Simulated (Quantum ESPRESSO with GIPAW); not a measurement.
## Geometry and NMR shieldings of Cs2GeF6

Shieldings are sensitive to bond lengths. How much do they change when the atoms of Cs2GeF6 are relaxed?

The geometry is computed with Quantum ESPRESSO with GIPAW 8.0dev (patched build); DFT, PBEsol, plane-wave PAW (pslibrary 1.0.0 recipes), relaxation.

The database entry behind the starting cell is an old determination (1927), so it need not match the best structure at ambient conditions.

### 1. The structure

The structure is cubic, space group Fm-3m (No. 225). Conventional cell: a = 8.990 Å, b = 8.990 Å, c = 8.990 Å, α = 90.00°, β = 90.00°, γ = 90.00°. Cs has 12 F at 3.21 Å nearest. Ge has 6 F at 1.80 Å nearest. F has 1 Ge at 1.80 Å and 4 Cs at 3.21 Å nearest. Farther neighbours and most contacts between anions are not listed.

### 2. Relaxing the atoms

The atoms that the input leaves free are moved downhill until their forces fall under the threshold; the cell stays fixed.

relax.in

```
&control
  calculation = 'relax'
  prefix = 'x'
  outdir = './tmp/'
  pseudo_dir = './'
  nstep = 50
  forc_conv_thr = 6.0d-04
  etot_conv_thr = 1.0d-05
/
&system
  ibrav = 0
  nat = 9
  ntyp = 3
  ecutwfc = 50
  ecutrho = 330
  nbnd = 37
/
&electrons
  conv_thr = 1.0d-08
  mixing_beta = 0.7
  electron_maxstep = 100
/
&ions
/
ATOMIC_SPECIES
  Cs 132.905 Cs.pbesol-spnd-kjpaw_psl.1.0.0-gipaw.UPF
  Ge 72.630 Ge.pbesol-dn-kjpaw_psl.1.0.0-gipaw.UPF
  F 18.998 F.pbesol-n-kjpaw_psl.1.0.0-gipaw.UPF
CELL_PARAMETERS angstrom
  0.00000000 4.49500000 4.49500000
  4.49500000 0.00000000 4.49500000
  4.49500000 4.49500000 0.00000000
ATOMIC_POSITIONS crystal
  Cs 0.75000000 0.75000000 0.75000000
  Cs 0.25000000 0.25000000 0.25000000
  Ge 0.00000000 0.00000000 0.00000000
  F 0.80000000 0.80000000 0.20000000
  F 0.20000000 0.20000000 0.80000000
  F 0.80000000 0.20000000 0.80000000
  F 0.20000000 0.80000000 0.80000000
  F 0.20000000 0.80000000 0.20000000
  F 0.80000000 0.20000000 0.20000000
K_POINTS automatic
  3 3 3 0 0 0
```

Started as:

```bash
$ mpirun -np 4 pw.x -nk 4 -in relax.in > relax.out
```

Output:

```text
using ibrav=0 with symmetry is DISCOURAGED, use correct ibrav instead

     bravais-lattice index     =            0
     lattice parameter (alat)  =      12.0128  a.u.
     unit-cell volume          =    1225.7889 (a.u.)^3
     number of atoms/cell      =            9
     number of atomic types    =            3
     number of electrons       =        74.00
     number of Kohn-Sham states=           37
     kinetic-energy cutoff     =      50.0000  Ry
     charge density cutoff     =     330.0000  Ry
     scf convergence threshold =      1.0E-08
     mixing beta               =       0.7000
     number of iterations used =            8  plain     mixing
     energy convergence thresh.=      1.0E-05
     force convergence thresh. =      6.0E-04
     Exchange-correlation= SLA-PW-PSX-PSC
                           (   1   4  10   8   0   0   0)
     nstep                     =           50

     celldm(1)=  12.012781  celldm(2)=   0.000000  celldm(3)=   0.000000
     celldm(4)=   0.000000  celldm(5)=   0.000000  celldm(6)=   0.000000

     crystal axes: (cart. coord. in units of alat)
               a(1) = (   0.000000   0.707107   0.707107 )
               a(2) = (   0.707107   0.000000   0.707107 )
               a(3) = (   0.707107   0.707107   0.000000 )

     reciprocal axes: (cart. coord. in units 2 pi/alat)
               b(1) = ( -0.707107  0.707107  0.707107 )
               b(2) = (  0.707107 -0.707107  0.707107 )
               b(3) = (  0.707107  0.707107 -0.707107 )

     PseudoPot. # 1 for Cs read from file:
     ./Cs.pbesol-spnd-kjpaw_psl.1.0.0-gipaw.UPF

     PseudoPot. # 2 for Ge read from file:
     ./Ge.pbesol-dn-kjpaw_psl.1.0.0-gipaw.UPF

     PseudoPot. # 3 for F  read from file:
     ./F.pbesol-n-kjpaw_psl.1.0.0-gipaw.UPF

     atomic species   valence    mass     pseudopotential
     Cs                9.00   132.90500     Cs( 1.00)
     Ge               14.00    72.63000     Ge( 1.00)
     F                 7.00    18.99800     F ( 1.00)

     48 Sym. Ops., with inversion, found

   Cartesian axes

     site n.     atom                  positions (alat units)
         1        Cs     tau(   1) = (   1.0606602   1.0606602   1.0606602  )
         2        Cs     tau(   2) = (   0.3535534   0.3535534   0.3535534  )
         3        Ge     tau(   3) = (   0.0000000   0.0000000   0.0000000  )
         4        F      tau(   4) = (   0.7071068   0.7071068   1.1313708  )
         5        F      tau(   5) = (   0.7071068   0.7071068   0.2828427  )
         6        F      tau(   6) = (   0.7071068   1.1313708   0.7071068  )
         7        F      tau(   7) = (   1.1313708   0.7071068   0.7071068  )
         8        F      tau(   8) = (   0.7071068   0.2828427   0.7071068  )
         9        F      tau(   9) = (   0.2828427   0.7071068   0.7071068  )

     number of k points=     4
                       cart. coord. in units 2pi/alat
        k(    1) = (   0.0000000   0.0000000   0.0000000), wk =   0.0740741
        k(    2) = (   0.2357023   0.2357023  -0.2357023), wk =   0.5925926
        k(    3) = (   0.4714045  -0.0000000   0.0000000), wk =   0.4444444
        k(    4) = (  -0.0000000  -0.4714045   0.4714045), wk =   0.8888889

     Dense  grid:   124389 G-vectors     FFT dimensions: (  72,  72,  72)

     Smooth grid:    58623 G-vectors     FFT dimensions: (  60,  60,  60)

     Check: negative core charge=   -0.000002

     Initial potential from superposition of free atoms

     starting charge      73.9212, renormalised to      74.0000
     Starting wfcs are   43 randomized atomic wfcs

     Self-consistent Calculation

     iteration #  1     ecut=    50.00 Ry     beta= 0.70
     Davidson diagonalization with overlap
     ethr =  1.00E-02,  avg # of iterations =  2.0

     total energy              =   -1484.43318219 Ry
     estimated scf accuracy    <       0.96801784 Ry

     iteration #  2     ecut=    50.00 Ry     beta= 0.70
     Davidson diagonalization with overlap
     ethr =  1.31E-03,  avg # of iterations =  3.0

     total energy              =   -1484.73759822 Ry
     estimated scf accuracy    <       0.92778183 Ry

     iteration #  3     ecut=    50.00 Ry     beta= 0.70
     Davidson diagonalization with overlap
     ethr =  1.25E-03,  avg # of iterations =  3.0

     total energy              =   -1484.90200035 Ry
     estimated scf accuracy    <       0.00655290 Ry

     iteration #  4     ecut=    50.00 Ry     beta= 0.70
     Davidson diagonalization with overlap
     ethr =  8.86E-06,  avg # of iterations =  5.0

     total energy              =   -1484.90605772 Ry
     estimated scf accuracy    <       0.00450998 Ry

     iteration #  5     ecut=    50.00 Ry     beta= 0.70
     Davidson diagonalization with overlap
     ethr =  6.09E-06,  avg # of iterations =  2.0

     total energy              =   -1484.90623323 Ry
     estimated scf accuracy    <       0.00047619 Ry

     iteration #  6     ecut=    50.00 Ry     beta= 0.70
     Davidson diagonalization with overlap
     ethr =  6.44E-07,  avg # of iterations =  3.0

     total energy              =   -1484.90640730 Ry
     estimated scf accuracy    <       0.00004848 Ry

     iteration #  7     ecut=    50.00 Ry     beta= 0.70
     Davidson diagonalization with overlap
[...]
[one-electron energies left out]

!    total energy              =   -1484.90907443 Ry
     total all-electron energy =    -36526.367752 Ry
[...]
The total energy is the sum of the following terms:
     one-electron contribution =    -483.80064786 Ry
     hartree contribution      =     285.74499979 Ry
     xc contribution           =    -138.04031323 Ry
     ewald contribution        =    -257.03118258 Ry
     one-center paw contrib.   =    -891.78193056 Ry

     convergence has been achieved in   6 iterations

     Forces acting on atoms (cartesian axes, Ry/au):

     atom    1 type  1   force =     0.00000000    0.00000000   -0.00000000
[...]
Total force =     0.028773     Total SCF correction =     0.000033
     Energy error            =      2.7E-03 Ry
     Gradient error          =      1.2E-02 Ry/Bohr

     number of scf cycles    =   2
     number of bfgs steps    =   1

     energy             old  =   -1484.9064110545 Ry
     energy             new  =   -1484.9090744326 Ry

     CASE: energy            _new < energy            _old

     new trust radius        =       0.0225119931 bohr
     new conv_thr            =       0.0000000020 Ry

ATOMIC_POSITIONS (crystal)
Cs               0.7500000000        0.7500000000        0.7500000000
[...]
XML data file
     NEW-OLD atomic charge density approx. for the potential

     Check: negative core charge=   -0.000002

     Self-consistent Calculation

[...]
total energy              =   -1484.90991212 Ry
[...]
End of self-consistent calculation
     [one-electron energies left out]

!    total energy              =   -1484.90991212 Ry
     total all-electron energy =    -36526.368590 Ry
[...]
The total energy is the sum of the following terms:
     one-electron contribution =    -478.15178419 Ry
     hartree contribution      =     282.86889680 Ry
     xc contribution           =    -137.98805687 Ry
     ewald contribution        =    -259.86115362 Ry
     one-center paw contrib.   =    -891.77781425 Ry

     convergence has been achieved in   6 iterations

     Forces acting on atoms (cartesian axes, Ry/au):

[...]
Total force =     0.001943     Total SCF correction =     0.000034
     Energy error            =      8.4E-04 Ry
     Gradient error          =      7.9E-04 Ry/Bohr

     number of scf cycles    =   3
     number of bfgs steps    =   2

     energy             old  =   -1484.9090744326 Ry
     energy             new  =   -1484.9099121226 Ry

     CASE: energy            _new < energy            _old

     new trust radius        =       0.0016301866 bohr
     new conv_thr            =       0.0000000001 Ry

ATOMIC_POSITIONS (crystal)
[...]
XML data file
     NEW-OLD atomic charge density approx. for the potential

     Check: negative core charge=   -0.000002

     Self-consistent Calculation

     iteration #  1     ecut=    50.00 Ry     beta= 0.70
[...]
Threshold (ethr) on eigenvalues was too large:
     Diagonalizing with lowered threshold

     Davidson diagonalization with overlap
     ethr =  2.84E-09,  avg # of iterations =  3.0

     total energy              =   -1484.90991528 Ry
     estimated scf accuracy    <       0.00000252 Ry

     iteration #  2     ecut=    50.00 Ry     beta= 0.70
     Davidson diagonalization with overlap
     ethr =  3.40E-09,  avg # of iterations =  3.0

     total energy              =   -1484.90991596 Ry
     estimated scf accuracy    <       0.00000052 Ry

     iteration #  3     ecut=    50.00 Ry     beta= 0.70
     Davidson diagonalization with overlap
     ethr =  7.08E-10,  avg # of iterations =  2.0

     total energy              =   -1484.90991607 Ry
     estimated scf accuracy    <       0.00000003 Ry

     iteration #  4     ecut=    50.00 Ry     beta= 0.70
     Davidson diagonalization with overlap
     ethr =  3.79E-11,  avg # of iterations =  3.0

     total energy              =   -1484.90991608 Ry
     estimated scf accuracy    <          4.3E-09 Ry

     iteration #  5     ecut=    50.00 Ry     beta= 0.70
     Davidson diagonalization with overlap
     ethr =  5.84E-12,  avg # of iterations =  4.0

     End of self-consistent calculation
     [one-electron energies left out]

!    total energy              =   -1484.90991608 Ry
     total all-electron energy =    -36526.368594 Ry
     estimated scf accuracy    <          9.8E-11 Ry

     The total energy is the sum of the following terms:
     one-electron contribution =    -477.74738636 Ry
     hartree contribution      =     282.66311774 Ry
     xc contribution           =    -137.98435709 Ry
     ewald contribution        =    -260.06376166 Ry
     one-center paw contrib.   =    -891.77752871 Ry

     convergence has been achieved in   5 iterations

     Forces acting on atoms (cartesian axes, Ry/au):

[...]
atom    5 type  3   force =    -0.00000000    0.00000000    0.00002068
     atom    6 type  3   force =     0.00000000   -0.00002068   -0.00000000
     atom    7 type  3   force =    -0.00002068   -0.00000000    0.00000000
     atom    8 type  3   force =     0.00000000    0.00002068   -0.00000000
     atom    9 type  3   force =     0.00002068   -0.00000000    0.00000000

     Total force =     0.000051     Total SCF correction =     0.000029
     SCF correction compared to forces is large: reduce conv_thr to get better values
     Energy error            =      4.0E-06 Ry
     Gradient error          =      2.1E-05 Ry/Bohr

     bfgs converged in   4 scf cycles and   3 bfgs steps
     (criteria: energy <  1.0E-05 Ry, force <  6.0E-04 Ry/Bohr)

     End of BFGS Geometry Optimization

     Final energy             =   -1484.9099160790 Ry

     File ./tmp/x.bfgs deleted, as requested
Begin final coordinates

ATOMIC_POSITIONS (crystal)
[...]
F                0.2028669262        0.2028669262        0.7971330738
F                0.7971330738        0.2028669262        0.7971330738
F                0.2028669262        0.7971330738        0.7971330738
F                0.2028669262        0.7971330738        0.2028669262
F                0.7971330738        0.2028669262        0.2028669262
End final coordinates

     XML data file, charge density, pseudopotentials, collected wavefunctions

   JOB DONE.
```

It took 46 s on 4 MPI ranks of Arm Neoverse V2, shared host; peak memory 0.91 GiB; 3.1 min of CPU time.

The steps of the relaxation:

| step | energy less that of the first step (eV) | largest force (eV/Å) |
| --- | --- | --- |
| 1 | 0.0000 | 0.6315 |
| 2 | -0.0362 | 0.3020 |
| 3 | -0.0476 | 0.0204 |
| 4 | -0.0477 | 0.0005 |

The atoms that moved most (Å):

| atom | dx | dy | dz | length |
| --- | --- | --- | --- | --- |
| F4 | 0.000 | 0.000 | -0.026 | 0.026 |
| F6 | 0.000 | -0.026 | 0.000 | 0.026 |
| F7 | -0.026 | 0.000 | 0.000 | 0.026 |
| F5 | 0.000 | 0.000 | 0.026 | 0.026 |
| F8 | 0.000 | 0.026 | 0.000 | 0.026 |
| F9 | 0.026 | 0.000 | 0.000 | 0.026 |

The relaxed structure:

```xyz
9
Lattice="0.0000 4.4950 4.4950 4.4950 0.0000 4.4950 4.4950 4.4950 0.0000" Properties=species:S:1:pos:R:3 pbc="T T T"
Cs    6.7425    6.7425    6.7425
Cs    2.2475    2.2475    2.2475
Ge    0.0000    0.0000    0.0000
F     4.4950    4.4950    7.1662
F     4.4950    4.4950    1.8238
F     4.4950    7.1662    4.4950
F     7.1662    4.4950    4.4950
F     4.4950    1.8238    4.4950
F     1.8238    4.4950    4.4950
```

The relaxation ends 5.3 meV an atom lower, with a largest force of 5.3e-4 eV/Å.

### 3. Shieldings on the relaxed structure

The current that a uniform magnetic field induces gives the shielding at each nucleus.

pw.x and gipaw.x (a patched development version of Quantum ESPRESSO), PBEsol, 55 Ry, mesh 3×3×3.

nmr.in

```
&inputgipaw
  job = 'nmr'
  prefix = 'x'
  tmp_dir = './tmp/'
  restart_mode = 'from_scratch'
  verbosity = 'low'
  q_gipaw = 0.01
  spline_ps = .true.
  conv_threshold = 1.0d-11
  use_nmr_macroscopic_shape = .false.
  pawproj(1) = .true.
  pawproj(2) = .true.
  pawproj(3) = .true.
/
```

Started as:

```bash
$ mpirun -np 4 gipaw.x -in nmr.in > nmr.out
```

Output:

```text
[banner, memory and clock lines left out]
[a note of our patched build left out]

     Parallelizing q-star over 1 images

     IMPORTANT: XC functional enforced from input :
     Exchange-correlation= PBESOL
                           (   1   4  10   8   0   0   0)
     Any further DFT definition will be discarded
     Please, verify this is what you really want

     Check: negative core charge=   -0.000002
[...]
projs nearly linearly dependent: l=0  n1,n2= 1, 2  s=  0.99599683
[...]
alpha_pv=     44.8238 eV

     spline_ps is .false., expect some extrapolation errors

     q-space interpolation up to    66.00 Rydberg

     GIPAW job: nmr
     NMR macroscopic correction: no
[...]
Computing the magnetic susceptibility     isolve=0    ethr=  0.1000E-10
     Starting from scratch
     k-point #    1 of     4      pool #  1    cpu time:       1.5
[...]
End of magnetic susceptibility calculation

     f-sum rule (1st term):
           -62.1838          0.0000          0.0000
[...]
(adopting the Simpson convention for anisotropy and asymmetry)-----------

     Atom  1  Cs  pos: (  1.060660  1.060660  1.060660)  Total sigma:        5642.26
[...]
Cs      1    anisotropy:      0.00    eta:    0.0000
[...]
Atom  2  Cs  pos: (  0.353553  0.353553  0.353553)  Total sigma:        5642.26
[...]
Atom  3  Ge  pos: (  0.000000  0.000000  0.000000)  Total sigma:        1525.77
[...]
Ge      3    anisotropy:     -0.00    eta:    0.0000
[...]
Atom  4  F   pos: (  0.707107  0.707107  1.127316)  Total sigma:         209.07
[...]
F       4    anisotropy:    124.50    eta:    0.0000
[...]
Atom  5  F   pos: (  0.707107  0.707107  0.286897)  Total sigma:         209.07
[...]
Atom  6  F   pos: (  0.707107  1.127316  0.707107)  Total sigma:         209.07
[...]
Atom  7  F   pos: (  1.127316  0.707107  0.707107)  Total sigma:         209.07
[...]
Atom  8  F   pos: (  0.707107  0.286897  0.707107)  Total sigma:         209.07
[...]
Atom  9  F   pos: (  0.286897  0.707107  0.707107)  Total sigma:         209.07
[...]
```

Wall time 2.7 min (4 MPI ranks); peak memory 0.59 GiB; 11 min of CPU time.

Before and after:

| site | atom no. | mean bond before (Å) | after (Å) | σ_iso before (ppm) | after (ppm) |
| --- | --- | --- | --- | --- | --- |
| Cs | 1 | 3.210 | 3.207 | 5649.1 | 5642.3 |
| Ge | 3 | 1.798 | 1.824 | 1517.0 | 1525.8 |
| F | 4 | 2.928 | 2.930 | 223.8 | 209.1 |

### 4. Summary of results

| Property | Result |
| --- | --- |
| σ_iso of Cs | 5642 ppm |
| σ_iso of Ge | 1526 ppm |
| σ_iso of F | 209.1 ppm |

**Reading.** The largest change of shielding is -14.7 ppm, on F. The largest move of an atom is 0.026 Å in the cell's frame. Spin-orbit coupling is missing, which matters for Cs. The scalar-relativistic files are used with non-relativistic response operators, which weighs most on the heavy atoms' own shieldings. This build of gipaw.x prints that it is not audited and that its numbers are no references by themselves. The session's other runs are not shown; 1 of its 9 runs failed.

[Banner, clock, file and message-heading lines were taken out of the pw.x and gipaw.x logs.]

[Logs are printed without paths, hosts, clocks, repeated set-up lines and the standing remarks that a program may print on its own settings, such as how far it seeks lower states.]

[Hosts, paths, dates, database ids (printed as entryN), source tags and the programs' standing remarks are cut or masked in the printed files.]
